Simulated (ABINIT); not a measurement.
# A GW chain in ABINIT: SnS2 (Berndtite-2T), part 3 of 3

How does a plane-wave GW calculation on SnS2 (Berndtite-2T) run from the first input to the gap?

ABINIT 10.8.3; PBE and many-body steps on it, plane waves. Known limits of the many-body steps: not at the basis limit; no spin-orbit coupling; coarse k mesh.

So far. Step 3 (Bands along the symmetry lines): The gap is 1.418 eV, −0.043 eV from the run before at this level. Step 4 (Empty states on the mesh, 3×3×2 mesh, 138 bands): On this mesh the gap is 1.903 eV. The earlier step found 1.461 eV, so this mesh misses an edge.

The database entry behind the starting cell differs from later determinations by our own check (c about 0.5 % short), so it need not match the best structure at ambient conditions.

### 5. Screening, 3×3×2 mesh, 126 bands, screening to 136.1 eV

The RPA dielectric matrix is built and inverted for each q.

This step: RPA screening on PBE, plane waves, norm-conserving pseudopotentials.

The input, run.abi:

```
acell 3*1.0 Angstrom
rprim 
  3.639000000016 -0.000000000004 0.000000000000
  -1.819500000005 3.151466444388 0.000000000000
  0.000000000000 0.000000000000 5.868000000000
ntypat 2
znucl 50 16
natom 3
typat 1 2 2
xred 
  0.000000000000 0.000000000000 0.000000000000
  0.333333333333 0.666666666667 0.250000000000
  0.666666666667 0.333333333333 0.750000000000
pp_dirpath "pseudos"
pseudos "Sn.upf, S.upf"
ecut 38
ngkpt 3 3 2
nshiftk 1
shiftk 0 0 0
kptopt 1
chksymbreak 0
istwfk *1
occopt 1
irdwfk 1
optdriver 3
nband 126
ecuteps 5
inclvkb 2
awtr 1
symchi 1
indata_prefix "in"
outdata_prefix "out"
tmpdata_prefix "tmp"
```

Run with:

```sh
$ OMP_NUM_THREADS=1 mpirun -n 4 abinit run.abi > log
```

Numbers of over 12 decimals in the logs are rounded to 6 here.

The log of the run:

```text
.Version 10.8.3 of ABINIT. v10.8.2 released Aug 2026.

 Symmetries : space group P-3 m 1 (#164); Bravais hP (primitive hexag.)
[... echo of the input left out ...]
== DATASET  1 ==================================================================
-   mpi_nproc: 4, omp_nthreads: 1 (-1 if OMP is not activated)

--- !DatasetInfo
iteration_state: {dtset: 1, }
dimensions: {natom: 3, nkpt: 6, mband: 126, nsppol: 1, nspinor: 1, nspden: 1, mpw: 5155, }
cutoff_energies: {ecut:  38.0, pawecutdg:  -1.0, }
electrons: {nelect:   3.40000000E+01, charge:   0.00000000E+00, occopt:   1.00000000E+00, tsmear:   1.00000000E-02, }

 SCREENING: Calculation of the susceptibility and dielectric matrices

 Based on a program developped by R.W. Godby, V. Olevano, G. Onida, and L. Reining.
 Incorporated in ABINIT by V. Olevano, G.-M. Rignanese, and M. Torrent.
.Using double precision arithmetic ; gwpc =  8

[... cell and pseudopotentials left out ...]
--------------------------------------------------------------------------------

 ==== K-mesh for the wavefunctions ====
 Number of points in the irreducible wedge :     6
[... list of points left out ...]
 Together with 12 symmetry operations and time-reversal symmetry
 yields    18 points in the full Brillouin Zone.

 ==== Q-mesh for the screening function ====
 Number of points in the irreducible wedge :     6
[... list of points left out ...]
 Together with 12 symmetry operations and time-reversal symmetry
 yields    18 points in the full Brillouin Zone.

 setmesh: FFT mesh size selected  =    24x   24x   45
          total number of points  =        25920

 vcoul_init : cutoff-mode = AUXILIARY_FUNCTION
 q-points for optical limit:   1
     1)      0.000010    0.000020    0.000030

- screening: taking advantage of time-reversal symmetry
- Maximum band index for partially occupied states nbvw = 17
- Remaining bands to be divided among processors   nbcw = 109
- Number of bands treated by each node ~27

 Number of electrons calculated from density =   34.0000; Expected =   34.0000
 average of density, n =  0.074868
 r_s =    1.4719
 omega_plasma =   26.3939 [eV]

 calculating chi0 at frequencies [eV] :
  1    0.000000E+00    0.000000E+00
  2    0.000000E+00    2.639395E+01

--------------------------------------------------------------------------------
  q-point number  1        q = ( 0.000000, 0.000000, 0.000000) [r.l.u.]
--------------------------------------------------------------------------------
[... chi0 elements left out ...]
 For q-point:  0.000010 0.000020 0.000030
  dielectric constant =  11.0293
  dielectric constant without local fields =  12.8394

  Average fulfillment of the sum rule on Im[epsilon] for q-point    1 :     64.23  [%]
[... wings left out ...]
  q-point number  2        q = ( 0.333333, 0.000000, 0.000000) [r.l.u.]
--------------------------------------------------------------------------------
[... chi0 elements left out ...]
  Average fulfillment of the sum rule on Im[epsilon] for q-point    2 :     68.82  [%]

 [... 4 further q-points ...]
```

The job ended after 27 s (4 MPI ranks of Arm Neoverse V1, shared host; peak memory 0.84 GiB; 1.8 min of CPU time).

This step gave:

```
ε∞ with local fields, on this mesh, along the program's q direction : 11.03
the same without local fields                                       : 12.84
plasma frequency                                                    : 26.39 eV
plane waves in the screening matrix                                 : 245
```

Local fields lower ε∞ by 14 %. On a Γ-centred mesh this coarse the value itself is usually too large, while a short band sum pulls it down.

### 6. Self-energy, 3×3×2 mesh, 126 bands, screening to 136.1 eV

The self-energy is evaluated for the states that the input lists, and the levels follow from it, in one-shot runs by the linearised quasiparticle equation.

This step: G0W0 on PBE, plane waves, norm-conserving pseudopotentials.

Changes to run.abi since step 5:

```diff
@@ -24,8 +24,17 @@
 irdwfk 1
-optdriver 3
+optdriver 4
 nband 126
+gwcalctyp 0
+ecutsigx 38
+symsigma 1
+nkptgw 2
+kptgw 
+  0.0000000000 0.0000000000 0.0000000000
+  0.3333333333 0.0000000000 0.5000000000
+bdgw 
+  15 19
+  16 19
 ecuteps 5
-inclvkb 2
-awtr 1
-symchi 1
+irdscr 1
+ppmodel 1
 indata_prefix "in"
```

The log of the run:

```text
.Version 10.8.3 of ABINIT. v10.8.2 released Aug 2026.

 Symmetries : space group P-3 m 1 (#164); Bravais hP (primitive hexag.)
[... echo of the input left out ...]
== DATASET  1 ==================================================================
-   mpi_nproc: 4, omp_nthreads: 1 (-1 if OMP is not activated)

--- !DatasetInfo
iteration_state: {dtset: 1, }
dimensions: {natom: 3, nkpt: 6, mband: 126, nsppol: 1, nspinor: 1, nspden: 1, mpw: 5155, }
cutoff_energies: {ecut:  38.0, pawecutdg:  -1.0, }
electrons: {nelect:   3.40000000E+01, charge:   0.00000000E+00, occopt:   1.00000000E+00, tsmear:   1.00000000E-02, }

 SIGMA: Calculation of the GW corrections

 Based on a program developped by R.W. Godby, V. Olevano, G. Onida, and L. Reining.
 Incorporated in ABINIT by V. Olevano, G.-M. Rignanese, and M. Torrent.
.Using double precision arithmetic ; gwpc =  8

[... cell and pseudopotentials left out ...]
--------------------------------------------------------------------------------

 ==== K-mesh for the wavefunctions ====
 Number of points in the irreducible wedge :     6
[... list of points left out ...]
 Together with 12 symmetry operations and time-reversal symmetry
 yields    18 points in the full Brillouin Zone.

 ==== Q-mesh for screening function ====
 Number of points in the irreducible wedge :     6
[... list of points left out ...]
 Together with 12 symmetry operations and time-reversal symmetry
 yields    18 points in the full Brillouin Zone.

 vcoul_init : cutoff-mode = AUXILIARY_FUNCTION
 q-points for optical limit:   1
     1)      0.000010    0.000020    0.000030
 setmesh: FFT mesh size selected  =    36x   36x   64
          total number of points  =        82944

 Number of electrons calculated from density =   34.0000; Expected =   34.0000
 average of density, n =  0.074868
 r_s =    1.4719
 omega_plasma =   26.3939 [eV]

 === KS Band Gaps ===
  >>>> For spin  1
   Minimum direct gap =   1.9668 [eV], located at k-point      :   0.0000  0.0000  0.0000
   Fundamental gap    =   1.9035 [eV], Top of valence bands at :   0.0000  0.0000  0.0000
                                       Bottom of conduction at :   0.3333  0.0000  0.5000
 SIGMA fundamental parameters:
 PLASMON POLE MODEL  1
 number of plane-waves for SigmaX                 5155
 number of plane-waves for SigmaC and W            245
 number of plane-waves for wavefunctions          5155
 number of bands                                   126
 number of independent spin polarizations            1
 number of spinorial components                      1
 number of k-points in IBZ                           6
 number of q-points in IBZ                           6
 number of symmetry operations                      12
 number of k-points in BZ                           18
 number of q-points in BZ                           18
 number of frequencies for dSigma/dE                 9
 frequency step for dSigma/dE [eV]                0.25
 number of omega for Sigma on real axis              0
 max omega for Sigma on real axis  [eV]           0.00
 zcut for avoiding poles [eV]                     0.10

 EPSILON^-1 parameters (SCR file):
 dimension of the eps^-1 matrix on file            245
 dimension of the eps^-1 matrix used               245
 number of plane-waves for wavefunctions          5155
 number of bands                                   126
 number of q-points in IBZ                           6
 number of frequencies                               2
 number of real frequencies                          1
 number of imag frequencies                          1

 matrix elements of self-energy operator (all in [eV])

 Perturbative Calculation

--- !SelfEnergy_ee
iteration_state: {dtset: 1, }
kpoint     : [   0.000,    0.000,    0.000, ]
spin       : 1
KS_gap     :    1.967
QP_gap     :    2.882
Delta_QP_KS:    0.915
data: !SigmaeeData |
     Band     E0 <VxcDFT>   SigX SigC(E0)      Z dSigC/dE  Sig(E)    E-E0       E
       15   4.476 -13.684 -16.341   2.157   0.771  -0.297 -14.070  -0.385   4.090
       16   4.476 -13.684 -16.341   2.157   0.771  -0.297 -14.070  -0.385   4.090
       17   4.862 -13.523 -16.120   2.074   0.772  -0.295 -13.927  -0.404   4.458
       18   6.828 -13.103  -8.858  -3.605   0.798  -0.253 -12.592   0.512   7.340
       19   8.516 -10.943  -6.247  -4.182   0.809  -0.236 -10.527   0.417   8.932

--- !SelfEnergy_ee
iteration_state: {dtset: 1, }
kpoint     : [   0.333,    0.000,    0.500, ]
spin       : 1
KS_gap     :    2.444
QP_gap     :    3.349
Delta_QP_KS:    0.905
data: !SigmaeeData |
     Band     E0 <VxcDFT>   SigX SigC(E0)      Z dSigC/dE  Sig(E)    E-E0       E
       16   3.792 -12.736 -15.637   2.277   0.773  -0.293 -13.218  -0.482   3.310
       17   4.321 -13.384 -16.086   2.162   0.771  -0.297 -13.800  -0.416   3.905
       18   6.765 -12.867  -8.929  -3.323   0.796  -0.256 -12.378   0.489   7.254
       19   9.841 -11.001  -6.263  -4.249   0.802  -0.246 -10.608   0.393  10.234

== END DATASET(S) ==============================================================
================================================================================

 -outvars: echo values of variables after computation  --------
           etotal      0.0000000000E+00
            nband         126
             nkpt           6
          spgroup         164
 [... the other variables as echoed above ...]

 Calculation completed.
```

Elapsed: 11 s, on 4 MPI ranks; peak memory 0.75 GiB.

This step gave:

```yaml
g0w0_gap_on_the_points_computed: 2.796 eV
starting_gap_on_the_mesh: 1.903 eV
k_of_the_valence_top: 0, 0, 0
k_of_the_conduction_bottom: 0.3333, 0, 0.5
z_at_the_valence_top: 0.772
z_at_the_conduction_bottom: 0.796
least_direct_g0w0_gap_on_the_computed_points: 2.882 eV
```

The gap on the mesh goes from 1.90 eV to 2.80 eV, a correction of +0.89 eV. The start differs from the 1.46 eV found before because the two sample other k points.

Limits: finite bands, cutoff and mesh; no spin-orbit coupling; coarse k mesh. v1 is the top filled band, c1 the lowest empty one. The levels before and after the correction (eV, zero at the valence-band top of each column):

|  | conduction bottom | valence top |
| --- | --- | --- |
| Kohn-Sham | 1.90 | 0.00 |
| G0W0 | 2.80 | 0.00 |

|  | level | energy (eV) |
| --- | --- | --- |
| Kohn-Sham | Γ v3-v2 | -0.386 |
| Kohn-Sham | Γ v1 | 0.000 |
| Kohn-Sham | Γ c1 | 1.967 |
| Kohn-Sham | Γ c2 | 3.654 |
| Kohn-Sham | (0.333 0 0.5) v2 | -1.070 |
| Kohn-Sham | (0.333 0 0.5) v1 | -0.541 |
| Kohn-Sham | (0.333 0 0.5) c1 | 1.903 |
| Kohn-Sham | (0.333 0 0.5) c2 | 4.980 |
| G0W0 | Γ v3-v2 | -0.368 |
| G0W0 | Γ v1 | 0.000 |
| G0W0 | Γ c1 | 2.882 |
| G0W0 | Γ c2 | 4.474 |
| G0W0 | (0.333 0 0.5) v2 | -1.148 |
| G0W0 | (0.333 0 0.5) v1 | -0.553 |
| G0W0 | (0.333 0 0.5) c1 | 2.796 |
| G0W0 | (0.333 0 0.5) c2 | 5.776 |

### 7. Where the time went

Times are wall times on 4 MPI ranks of Arm Neoverse V1, shared host, good to a factor of about two.

| step | time | share | memory (GiB) |
| --- | --- | --- | --- |
| ground state | 28 s | 19 % | 0.36 |
| bands along the symmetry lines | 40 s | 27 % | 0.4 |
| empty states on the mesh | 41 s | 28 % | 0.35 |
| screening | 27 s | 18 % | 0.84 |
| self-energy | 11 s | 8 % | 0.75 |

### 8. What came out

```
PBE gap                              : 1.42 eV, indirect
G0W0 gap on the mesh                 : 2.80 eV
G0W0 gap over the zone (rigid shift) : 2.31 eV
GW settings                          : 3×3×2 mesh, 126 bands, screening to 136.1 eV, Godby-Needs plasmon pole
known limits                         : not at the basis limit; no spin-orbit coupling; coarse k mesh
```

**Reading.** G0W0 moves the gap on the mesh from 1.90 eV to 2.80 eV (+0.89 eV), with Z of 0.77 and 0.80 at the edges. The mesh misses the band edges by 0.49 eV in all; a rigid shift gives 2.31 eV for the zone. Local fields lower the RPA ε∞ on this mesh from 12.84 to 11.03; a Γ-centred mesh this coarse tends to raise both, most where the direct gap is narrow, while a short band sum lowers them. Only 2 of the mesh's irreducible points were corrected, so a valley elsewhere could overtake. Bands and cutoff are finite, so the gap is not at the basis limit. The miss can reach some tenths of an eV and take either sign; the mesh is an error of its own. In the G0W0 run levels were corrected at 2 k points alone, so a gap called «on the mesh» is the least over those, and an edge elsewhere would be missed. A denser mesh or path gives a starting gap of 1.42 eV: the GW mesh misses a band edge, so its gaps are not the fundamental one. The 3×3×2 mesh is coarse for this cell, which bears on the long-range parts of exchange and screening. The many-body steps are scalar-relativistic: spin-orbit coupling is not in them.

[Paths, hosts, dates, memory and timing lines, banners, echoed tables and standing remarks are left out of the program output.]

[Logs are printed without paths, hosts, clocks, repeated set-up lines and the standing remarks that a program may print on its own settings, such as how far it seeks lower states.]

[Runs of the session that timed out or met a known fault of the program may be left out.]

[Hosts, paths, dates, database ids (printed as entryN), source tags and the programs' standing remarks are cut or masked in the printed files.]

[G0W0 gaps are taken among the corrected bands and points alone; a level outside them can change the order at an edge.]

[Where the unnamed code stands beside ABINIT at settings called matched, ABINIT's density can come from a denser mesh and the files from another edition; pairs whose starting gaps differed by over 0.03 eV were left out, so agreement reads better than it is.]
